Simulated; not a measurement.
## KCaF3 (Pm-3m): Grüneisen parameters

Aim: how the phonons of KCaF3 (Pm-3m) shift with volume, and the thermal expansion that follows.

Calculated with an electronic-structure code; DFT PBEsol, scalar-relativistic, plane waves, PAW; PAW set soft_1.

### Step 1. Starting point

It takes space group Pm-3m (No. 221, cubic). The conventional cell has a = 4.407 Å, b = 4.407 Å, c = 4.407 Å, α = 90.00°, β = 90.00°, γ = 90.00°. Nearest to K lie 12 F at 3.12 Å. Ca has 6 F at 2.20 Å nearest. Nearest to F lie 2 Ca at 2.20 Å and 4 K at 3.12 Å. Farther neighbours and most contacts between anions are not listed.

### Step 2. The dispersion

The cell comes from relaxations at this level that are not shown. Stability and thermal properties need the whole zone. Linear response on a 4×4×4 q mesh gives force constants as far as a supercell of that size would, and the tensors from the zone-centre run are typed in so that the long-range dipole term is interpolated apart.

input.yaml reads:

```yaml
crystal:
  lattice:
    - [4.4069609864, 0.0, 0.0]
    - [0.0, 4.4069609864, 0.0]
    - [0.0, 0.0, 4.4069609864]
  atoms:
    - { symbol: K, position: [0.5, 0.5, 0.5] }
    - { symbol: Ca, position: [0.0, 0.0, 0.0] }
    - { symbol: F, position: [0.0, 0.5, 0.0] }
    - { symbol: F, position: [0.0, 0.0, 0.5] }
    - { symbol: F, position: [0.5, 0.0, 0.0] }
kpoints:
  mp_grid: { grid: [8, 8, 8] }
hamiltonian:
  xc: pbesol
  pseudopotentials: { kind: paw, paw: { folder: soft_1 }, xc_functional: pbe }
scf:
  occupations: { method: fixed }
output:
  eigenvalues: true
phonons:
  method: dfpt
  qmesh: [4, 4, 4]
  temperatures: { t_max: 1000, t_step: 50 }
  qpath:
    path:
      - [[0.0, 0.0, 0.0], [0.0, 0.5, 0.0], [0.5, 0.5, 0.0], [0.0, 0.0, 0.0], [0.5, 0.5, 0.5], [0.0, 0.5, 0.0]]
      - [[0.5, 0.5, 0.5], [0.5, 0.5, 0.0]]
    npoints: 10
  non_analytic_term:
    high_frequency_dielectric_tensor: [[2.0829, 0.0, 0.0], [0.0, 2.0829, 0.0], [0.0, 0.0, 2.0829]]
    born_effective_charges:
      - { species: K, tensor: [[1.1857, 0.0, 0.0], [0.0, 1.1857, 0.0], [0.0, 0.0, 1.1857]] }
      - { species: Ca, tensor: [[2.3294, 0.0, 0.0], [0.0, 2.3294, 0.0], [0.0, 0.0, 2.3294]] }
      - { species: F, tensor: [[-0.9114, 0.0, 0.0], [0.0, -1.6924, 0.0], [0.0, 0.0, -0.9114]] }
      - { species: F, tensor: [[-0.9114, 0.0, 0.0], [0.0, -0.9114, 0.0], [0.0, 0.0, -1.6924]] }
      - { species: F, tensor: [[-1.6924, 0.0, 0.0], [0.0, -0.9114, 0.0], [0.0, 0.0, -0.9114]] }
    source: "zone-centre run at this cell"
```

On the command line:

```sh
$ dft run input.yaml --threads 4 --pin off --max-ram 10240MiB --backend cpu --events-out ev --progress --plain --runs-dir out
```

Numbers of over 12 decimals in the logs are rounded to 6 here.

The log of the run:

```text
Engine: dft, aarch64-unknown-linux-gnu
Pseudopotentials: kind: paw
Pseudopotential: K, paw, valence charge 9, recommended cutoff 420 eV (normal), soft_1/K.paw
Pseudopotential: Ca, paw, valence charge 10, recommended cutoff 420 eV (normal), soft_1/Ca.paw
Pseudopotential: F, paw, valence charge 7, recommended cutoff 420 eV (normal), soft_1/F.paw
Functional definition: PBEsol
  exchange = pbesol_x
  correlation = pbesol_c
Crystal: 5 atoms, lattice volume = 85.589 Å³
Basis set: ecut = 420 eV, 1743 PW (Γ), exchange–correlation on 60×60×60 points (8 copies of the dense FFT grid, shifted against one another)
Bands: 25, of which v1, the nominal top of the filled ones, is band 20 counted from 1 (19 counted from 0)
Symmetry: 48 space group operations
k-points: 35 of 512
Non-local potential: K, projectors of the file, l = 0: 3, l = 1: 2, l = 2: 2
Non-local potential: Ca, projectors of the file, l = 0: 3, l = 1: 2, l = 2: 2
Non-local potential: F, projectors of the file, l = 0: 2, l = 1: 2, l = 2: 1
PAW form: soft (Blöchl's): semilocal exchange-correlation on the pseudo side does not see the compensation charge
PAW frozen core: K, regenerated for the run's functional, and the local potential with it (the file was generated under x = pbe(κ = 0.804, μ = 0.219515), c = pbe(β = 0.066725))
PAW frozen core: Ca, regenerated for the run's functional, and the local potential with it (the file was generated under x = pbe(κ = 0.804, μ = 0.219515), c = pbe(β = 0.066725))
PAW frozen core: F, regenerated for the run's functional, and the local potential with it (the file was generated under x = pbe(κ = 0.804, μ = 0.219515), c = pbe(β = 0.066725))
PAW one-centre angular grid: K, 110 points (default); XC on 64 Gauss nodes
PAW one-centre angular grid: Ca, 110 points (default); XC on 64 Gauss nodes
PAW one-centre angular grid: F, 110 points (default); XC on 64 Gauss nodes
Initial density: superposition of atomic densities (chi_scale 0.1, normalization cell, long waves kept (reshape's long-wave potential 0.01 eV rms))
Initial wavefunctions: pseudopotential atomic-orbital guess
Functional: x = pbesol(κ = 0.804, μ = 0.123457), c = pbesol(β = 0.046)
SCF iter   1: F=—  HF=-5726.667329 eV  |F-HF|=—  |Δ(HF+E_count)|=         —  Δρ=1.82e-1  dr2=2.59e1  ethr=3.10e-3  ⟨swp⟩=6.4  Hψ=4205  notcnv=0  defer=68
preconditioner: auto → Resta (q_TF=auto, 2.403 Å⁻¹)  ε∞=3.5  [insulator: Δε(μ)=3.283 eV  Ē_g=15.368 eV  n_scr=18 (ndim 8)  ℏωp=24.1 eV  f_vac=0.000  ε∞_Penn≈3.5]
SCF iter   2: F=—  HF=-5720.755091 eV  |F-HF|=—  |Δ(HF+E_count)|=    5.91e0  Δρ=8.07e-2  dr2=3.31e0  ethr=3.10e-3  ⟨swp⟩=5.1  Hψ=2720  notcnv=0  defer=73
SCF iter   3: F=—  HF=-5719.978610 eV  |F-HF|=—  |Δ(HF+E_count)|=   7.76e-1  Δρ=2.10e-2  dr2=4.96e-1  ethr=3.10e-3  ⟨swp⟩=2.0  Hψ=1895  notcnv=0  defer=46
SCF iter   4: F=—  HF=-5719.878213 eV  |F-HF|=—  |Δ(HF+E_count)|=   1.00e-1  Δρ=6.59e-3  dr2=4.30e-2  ethr=1.24e-3  ⟨swp⟩=3.1  Hψ=1766  notcnv=0  defer=81
SCF iter   5: F=—  HF=-5719.881655 eV  |F-HF|=—  |Δ(HF+E_count)|=   3.44e-3  Δρ=1.28e-3  dr2=1.23e-3  ethr=1.08e-4  ⟨swp⟩=3.9  Hψ=1783  notcnv=0  defer=99
SCF iter   6: F=—  HF=-5719.882778 eV  |F-HF|=—  |Δ(HF+E_count)|=   1.12e-3  Δρ=3.81e-4  dr2=1.55e-4  ethr=3.08e-6  ⟨swp⟩=3.0  Hψ=1570  notcnv=0  defer=100
SCF iter   7: F=—  HF=-5719.882923 eV  |F-HF|=—  |Δ(HF+E_count)|=   1.45e-4  Δρ=6.39e-5  dr2=7.02e-6  ethr=3.87e-7  ⟨swp⟩=2.3  Hψ=1495  notcnv=0  defer=96
SCF iter   8: F=—  HF=-5719.882931 eV  |F-HF|=—  |Δ(HF+E_count)|=   8.39e-6  Δρ=2.40e-5  dr2=5.54e-7  ethr=1.75e-8  ⟨swp⟩=2.1  Hψ=1306  notcnv=0  defer=84
SCF iter   9: F=—  HF=-5719.882933 eV  |F-HF|=—  |Δ(HF+E_count)|=   1.50e-6  Δρ=3.44e-6  dr2=1.37e-8  ethr=1.39e-9  ⟨swp⟩=2.3  Hψ=1423  notcnv=0  defer=75
SCF iter  10: F=—  HF=-5719.882933 eV  |F-HF|=—  |Δ(HF+E_count)|=   3.78e-9  Δρ=5.71e-7  dr2=2.01e-10  ethr=3.42e-11  ⟨swp⟩=2.1  Hψ=1404  notcnv=0  defer=75
SCF iter  11: F=-5719.882933 eV  HF=-5719.882933 eV  |F-HF|=1.64e-11  |Δ(HF+E_count)|=  1.65e-10  Δρ=8.22e-8  dr2=5.50e-12  ethr=1.00e-12  ⟨swp⟩=11.7  Hψ=6868  notcnv=0
SCF 1 converged in 11 iterations: F = -5719.882933 eV  dr2 = 5.50e-12
  greatest PAW one-centre occupation: 0.996 electrons in one spin orbital (limit 2), on the Ca atom at site 1 (counted from 0), in its partial waves of l = 0
NSCF: frozen V_eff on 35 k-points
NSCF: frozen V_eff on 125 k-points
DFPT response loops at q = (0, 0, 0) (fractional): preconditioner auto → none (the input reference at scf.mixing.eps_inf says where Resta's filter doesn't serve); β = 0.50; Broyden in place of MSR1
NSCF: frozen V_eff on 400 k-points
DFPT response loops at q = (0, 0, 0.25) (fractional): mixed as the last ones told, above
NSCF: frozen V_eff on 250 k-points
DFPT response loops at q = (0, 0, -0.5) (fractional): preconditioner auto → Resta (q_TF=auto, 2.403 Å⁻¹)  ε∞=3.1 (no band partly filled); β = 1.00, the filter's whole step (`scf.mixing.beta` (0.50) is not read by the response loops at its default; to damp them type it under 1.00, their step now; it binds the ground state too); Broyden in place of MSR1
NSCF: frozen V_eff on 640 k-points
DFPT response loops at q = (0, 0.25, 0.25) (fractional): preconditioner auto → none (the input reference at scf.mixing.eps_inf says where Resta's filter doesn't serve); β = 0.50; Broyden in place of MSR1
NSCF: frozen V_eff on 400 k-points
DFPT response loops at q = (0, 0.25, -0.5) (fractional): preconditioner auto → Resta (q_TF=auto, 2.403 Å⁻¹)  ε∞=3.1 (no band partly filled); β = 1.00, the filter's whole step (`scf.mixing.beta` (0.50) is not read by the response loops at its default; to damp them type it under 1.00, their step now; it binds the ground state too); Broyden in place of MSR1
NSCF: frozen V_eff on 250 k-points
DFPT response loops at q = (0, -0.5, -0.5) (fractional): preconditioner auto → none (the input reference at scf.mixing.eps_inf says where Resta's filter doesn't serve); β = 0.50; Broyden in place of MSR1
NSCF: frozen V_eff on 1024 k-points
DFPT response loops at q = (0.25, 0.25, 0.25) (fractional): mixed as the last ones told, above
NSCF: frozen V_eff on 640 k-points
DFPT response loops at q = (0.25, 0.25, -0.5) (fractional): mixed as the last ones told, above
NSCF: frozen V_eff on 400 k-points
DFPT response loops at q = (0.25, -0.5, -0.5) (fractional): mixed as the last ones told, above
NSCF: frozen V_eff on 250 k-points
DFPT response loops at q = (-0.5, -0.5, -0.5) (fractional): mixed as the last ones told, above
SCF converged after 11 iterations
Free energy (F): -5719.882933 eV
Harris-Foulkes:  -5719.882933 eV  (|F-HF|=1.64e-11)
Internal energy: -5719.882933 eV  (E = F + TS)
E sigma→0 (E₀):  -5719.882933 eV
Fermi energy:    1.423916 eV
--- Per-component energies (eV) ---
  E_band       = -350.270959
  E_kinetic    = 1103.340892
  E_local      = -3196.046423  (includes V_loc(G=0)·N_el)
  E_nonlocal   = 367.025000
  E_hartree    = 1156.988376
  E_xc         = -490.258991
  E_vxc        = -618.862908  (∫ρ·V_xc dr)
  E_paw        = -2199.687867  (= ΣΔE_a)
  E_vpaw       = -319.706325  (= ΣTr[D̂ρ^β])
  E_aug_tail   = 0.002063  (compensation charges beyond the density's cutoff)
  E_ewald      = -2461.599992
  E_core_change = 0.354008  (= ΣΔE_core)
  E_smearing   = -0.000000  (= −TS)
  E_closure    = -0.000000  (closes the sum)
  Σ components = -5719.882933   (vs F -5719.882933, Δ=0.00e0)
--- Band table (eV; the first three rows and the last of 35) ---
  k-point 0: bands = [... 16 lower, 1.0102, 1.2757, 1.2757, 1.2757, 7.6805, 10.4088, 10.4088, 10.4088, ... 1 higher]
  k-point 1: bands = [... 16 lower, 0.9899, 1.1175, 1.2618, 1.2618, 7.8914, 10.4578, 10.5179, 10.5179, ... 1 higher]
  k-point 2: bands = [... 16 lower, 0.9094, 0.9406, 1.2337, 1.2337, 8.4583, 10.5878, 10.8021, 10.8021, ... 1 higher]
  k-point 34: bands = [... 16 lower, 0.0638, 1.4239, 1.4239, 1.4239, 11.2484, 11.2484, 11.2484, 11.7269, ... 1 higher]
--- Phonons (Γ-DFPT): 4 representative perturbations + reference (Σ response iterations 12) ---
  ASR residual: 8.750e-4 → 0.000e0 eV/Å²; symmetrization residual: 3.369e-6 eV/Å²
  ASR residual per site (eV/Å²): 9.91e-6 2.48e-4 8.75e-4 8.75e-4 8.75e-4
  Γ frequencies (cm⁻¹): -49.39 -49.39 -49.39 0.00 0.00 0.00 55.48 55.48 55.48 181.35 181.35 181.35 421.48 421.48 421.48
--- Phonons (arbitrary-q DFPT): 10 irreducible q on the 4×4×4 mesh ---
  q = [0.0000, 0.0000, 0.0000] (star 1, of the zone-centre solve; hermiticity 7.23e-7, symmetrization 4.96e-13): -49.39 -49.39 -49.39 0.00 0.00 0.00 55.48 55.48 55.48 181.35 181.35 181.35 421.48 421.48 421.48
  q = [0.0000, 0.0000, 0.2500] (star 6, 9 solved perturbations in 1560 linear systems a pass and spin channel, the states on 200 of 512 k-point pairs; hermiticity 5.03e-7, symmetrization 1.13e-13): -42.83 -42.83 29.55 29.55 67.63 78.45 78.45 89.96 135.57 171.41 171.41 269.54 421.24 421.24 490.22
  q = [0.0000, 0.0000, -0.5000] (star 3, 9 solved perturbations in 975 linear systems a pass and spin channel, the states on 125 of 512 k-point pairs; hermiticity 5.65e-7, symmetrization 2.90e-13): -32.84 -32.84 27.24 27.24 77.66 109.94 109.94 110.57 147.69 154.48 154.48 348.49 421.00 421.00 448.67
  q = [0.0000, 0.2500, 0.2500] (star 12, 9 solved perturbations in 2460 linear systems a pass and spin channel, the states on 320 of 512 k-point pairs; hermiticity 4.41e-7, symmetrization 7.20e-14): -58.47 -32.18 -31.57 49.12 62.81 79.91 98.14 114.86 153.04 162.11 243.63 265.75 409.06 421.00 493.92
  q = [0.0000, 0.2500, -0.5000] (star 12, 15 solved perturbations on 200 of 512 k-point pairs; hermiticity 5.66e-7, symmetrization 1.54e-14): -69.07 -33.60 -6.95 15.13 65.40 104.86 111.34 124.16 146.11 179.92 240.63 334.27 398.52 420.76 473.33
  q = [0.0000, -0.5000, -0.5000] (star 3, 9 solved perturbations in 975 linear systems a pass and spin channel, the states on 125 of 512 k-point pairs; hermiticity 4.18e-7, symmetrization 4.63e-14): -95.79 -52.31 -52.31 35.20 98.23 98.23 128.50 128.50 130.35 203.02 319.45 319.45 383.57 420.52 470.01
  q = [0.2500, 0.2500, 0.2500] (star 8, 4 solved perturbations in 1376 linear systems a pass and spin channel, the states on 512 of 512 k-point pairs; hermiticity 3.26e-7, symmetrization 2.45e-13): -55.38 -52.41 -52.41 24.92 24.92 61.10 144.35 144.35 157.74 235.34 235.34 261.92 408.80 408.80 499.07
  q = [0.2500, 0.2500, -0.5000] (star 12, 9 solved perturbations in 2460 linear systems a pass and spin channel, the states on 320 of 512 k-point pairs; hermiticity 3.50e-7, symmetrization 1.81e-13): -72.51 -63.92 -40.88 -29.86 17.76 50.19 148.43 169.95 181.91 223.74 240.26 323.35 394.54 408.54 487.48
  q = [0.2500, -0.5000, -0.5000] (star 6, 9 solved perturbations in 1560 linear systems a pass and spin channel, the states on 200 of 512 k-point pairs; hermiticity 3.40e-7, symmetrization 5.96e-14): -96.42 -68.70 -68.70 -7.20 -7.20 15.87 174.28 174.28 199.63 221.51 311.60 311.60 383.43 402.37 485.47
  q = [-0.5000, -0.5000, -0.5000] (star 1, 4 solved perturbations in 350 linear systems a pass and spin channel, the states on 125 of 512 k-point pairs; hermiticity 5.34e-7, symmetrization 3.28e-13): -97.05 -97.05 -97.05 -30.19 -30.19 -30.19 196.69 196.69 196.69 302.76 302.76 302.76 383.29 383.29 486.25
  sum rule: each row above includes the acoustic sum rule's correction from the zone centre's row sums; it moved no ω² by more than (3.54 cm⁻¹)²
  mesh force constants: q→R imaginary residual 8.38e-19; ASR residual 8.750e-4 → 0.000e0 eV/Å²; symmetrization residual 8.882e-15 eV/Å²
  interpolated dispersion: 63 rows × 15 modes
  density of states and harmonic sums: on the 16×16×16 q-mesh, interpolated from the force constants of a 4×4×4 supercell (with the dipole–dipole term of supplied tensors)
  largest difference from the sums on the solved wave vectors: F 1.50e-2 eV, S 2.55e-5 and C_V 1.04e-5 eV/K
  zero-point energy: 0.161539 eV/cell   skipped modes (ω ≤ 0): 532, of them read as no rigid motion or as one in doubt: 529 (3.206e0 modes/cell left out, lowest -97.05 cm⁻¹)   left out of the sums: 2.14e-1 of the cell's modes: C_V's classical limit lies that fraction below 3 k_B per atom; for a crystal, a wire or a layer, F and S can be off by more, and a phonons.interpolated_qmesh denser along its periods is the remedy for the sampling
```

Wall time 12 min (4 threads of Arm Neoverse V1, shared host); peak memory 2.5 GiB; 47 min of CPU time.

Reading the cycles: dr2 is the Hartree energy of the density residual (eV), the measure of convergence; HF is the Harris–Foulkes estimate of the energy, which meets the free energy F at convergence.

Numbers from this step:

```
gap on the k-mesh                                       : 6.257 eV
volume per atom                                         : 17.12 Å³
sum-rule residual before enforcement                    : 8.75e-4 eV/Å²
lowest frequency on the path                            : -97.05 cm⁻¹
point group                                             : m-3m
highest frequency on the path or at a solved wavevector : 511.1 cm⁻¹
highest optical mode at the zone centre (no LO-TO term) : 421.5 cm⁻¹
lowest optical zone-centre mode                         : -49.39 cm⁻¹
lowest mode on the q mesh (acoustic modes at Γ apart)   : -97.05 cm⁻¹
```

Frequencies (cm⁻¹) solved at each irreducible wavevector; negative means imaginary. Frequencies by wavevector, by row:

| q in reciprocal lattice units | star | mode 1 | mode 2 | mode 3 | mode 4 | mode 13 | mode 14 | mode 15 |
| --- | --- | --- | --- | --- | --- | --- | --- | --- |
| 0 0 0 | 1 | -49.4 | -49.4 | -49.4 | 0 | 421.5 | 421.5 | 421.5 |
| 0 0 0.25 | 6 | -42.8 | -42.8 | 29.6 | 29.6 | 421.2 | 421.2 | 490.2 |
| 0 0 -0.5 | 3 | -32.8 | -32.8 | 27.2 | 27.2 | 421 | 421 | 448.7 |
| 0 0.25 0.25 | 12 | -58.5 | -32.2 | -31.6 | 49.1 | 409.1 | 421 | 493.9 |
| 0 0.25 -0.5 | 12 | -69.1 | -33.6 | -7 | 15.1 | 398.5 | 420.8 | 473.3 |
| 0 -0.5 -0.5 | 3 | -95.8 | -52.3 | -52.3 | 35.2 | 383.6 | 420.5 | 470 |
| 0.25 0.25 0.25 | 8 | -55.4 | -52.4 | -52.4 | 24.9 | 408.8 | 408.8 | 499.1 |
| 0.25 0.25 -0.5 | 12 | -72.5 | -63.9 | -40.9 | -29.9 | 394.5 | 408.5 | 487.5 |
| 0.25 -0.5 -0.5 | 6 | -96.4 | -68.7 | -68.7 | -7.2 | 383.4 | 402.4 | 485.5 |
| -0.5 -0.5 -0.5 | 1 | -97 | -97 | -97 | -30.2 | 383.3 | 383.3 | 486.2 |

Symmetry leaves 10 wavevectors to solve. The lowest mode among them, the acoustic zeros apart, lies at q = (-0.5, -0.5, -0.5) and is imaginary, 97.0i cm⁻¹, so the energy falls along it.

### Step 3. Relaxing at another volume, volume ratio 0.97

The volume is scaled by 0.97 and held; symmetry leaves nothing to relax, so this is a single point. The modes can then be followed against volume.

input.yaml, the sections that differ from step 2:

```yaml
crystal:
  lattice:
    - [4.3624431853, 0.0, 0.0]
    - [0.0, 4.3624431853, 0.0]
    - [0.0, 0.0, 4.3624431853]
  atoms:
    - { symbol: K, position: [0.5, 0.5, 0.5] }
    - { symbol: Ca, position: [0.0, 0.0, 0.0] }
    - { symbol: F, position: [0.0, 0.5, 0.0] }
    - { symbol: F, position: [0.0, 0.0, 0.5] }
    - { symbol: F, position: [0.5, 0.0, 0.0] }
output:
  forces: true
  stress: true
  eigenvalues: true
  write_density: true
  write_potential: true
  elf: true
  volumetric_format: npy
# kpoints, hamiltonian, scf: as in step 2
# phonons: removed
```

The log of the run:

```text
[...]
Crystal: 5 atoms, lattice volume = 83.021 Å³
Basis set: ecut = 420 eV, 1647 PW (Γ), exchange–correlation on 60×60×60 points (8 copies of the dense FFT grid, shifted against one another)
Bands: 25, of which v1, the nominal top of the filled ones, is band 20 counted from 1 (19 counted from 0)
Symmetry: 48 space group operations
[...]
k-points: 35 of 512
[...]
k-point 0: bands = [... 16 lower, 1.2161, 1.5244, 1.5244, 1.5244, 8.0452, 10.7324, 10.7324, 10.7324, ... 1 higher]
  k-point 1: bands = [... 16 lower, 1.1937, 1.3524, 1.5107, 1.5107, 8.2615, 10.7845, 10.8490, 10.8490, ... 1 higher]
  k-point 2: bands = [... 16 lower, 1.1106, 1.1410, 1.4827, 1.4827, 8.8414, 10.9230, 11.1533, 11.1533, ... 1 higher]
  k-point 34: bands = [... 16 lower, 0.2332, 1.6500, 1.6500, 1.6500, 11.5811, 11.5811, 11.5811, 12.1606, ... 1 higher]
[key lines of the parts left out:]
SCF converged after 9 iterations
Free energy (F): -5719.869446 eV
Fermi energy:    1.650039 eV
P = ⅓ Tr σ = 1.7144 GPa (17.144 kbar)
```

Elapsed: 1.9 s, on 4 threads; peak memory 0.39 GiB; 7 s of CPU time.

This step gave:

```yaml
pressure: 1.714 GPa
gap_on_the_k_mesh: 6.395 eV
volume_per_atom: 16.60 Å³
direct_gap_on_mesh: 6.521 eV
```

Electrostatic potential energy in the ac plane at fractional y = 0.000, with atoms of Ca and F within 0.2 Å of it. With pseudopotentials it is smooth inside the atoms' cores, unlike the true potential.

Ten even steps from '0' (-52 eV) to '9' (9 eV), each cell a mean:
```
00589632378730
24689865799853
77899999999987
89999999999998
78999999999997
24899999999973
12799999999952
23899999999963
57999999999986
99999999999999
78899999999988
45789987899865
01589732489740
00479521278720
```
Columns run along a (4.4 Å; values clipped at the 3rd and 97th percentile), rows up along c (4.4 Å). Atoms in or near the plane, at fractional coordinates: Ca at (0.00, 0.00), F at (0.00, 0.50), F at (0.50, 0.00).

ELF in the ac plane at fractional y = 0.000, with atoms of Ca and F within 0.2 Å of it. It is the smooth field of the valence electrons, not physical close to the nuclei.

Ten even steps from '0' (0.00) to '9' (0.83), each cell a mean:
```
99824987982499
99613899961289
54101578730024
22100134300012
87520000000368
89851000003799
68962000004897
89962000003798
99740000001589
43200022100134
32000466520012
98402799851168
99823998972499
99934986882599
```
Columns run along a (4.4 Å), rows up along c (4.4 Å). Atoms in or near the plane, at fractional coordinates: Ca at (0.00, 0.00), F at (0.00, 0.50), F at (0.50, 0.00).

Valence density in the ac plane at fractional y = 0.000, with atoms of Ca and F within 0.2 Å of it. It is the smooth field of the valence electrons, not physical close to the nuclei.

Ten even steps from '_' (0 e/Å³) to '@' (13 e/Å³), each cell a mean:
```
==--..____..++##--______::--
::..________..::..________::
____________________________
____________________________
..__________________________
++::____________________..--
@@++..__________________::##
##--____________________..++
::..______________________..
____________________________
____________________________
....__________..__________..
--::..____..--++::______..--
++--..____::##@@++..____::==
```
Columns run along a (4.4 Å), rows up along c (4.4 Å). Atoms in or near the plane, at fractional coordinates: Ca at (0.00, 0.00), F at (0.00, 0.50), F at (0.50, 0.00).

(Continued in part 2 of 2.)

[Logs are printed without paths, hosts, clocks, repeated set-up lines and the standing remarks that a program may print on its own settings, such as how far it seeks lower states.]

[Hosts, paths, dates, database ids (printed as entryN), source tags and the programs' standing remarks are cut or masked in the printed files.]
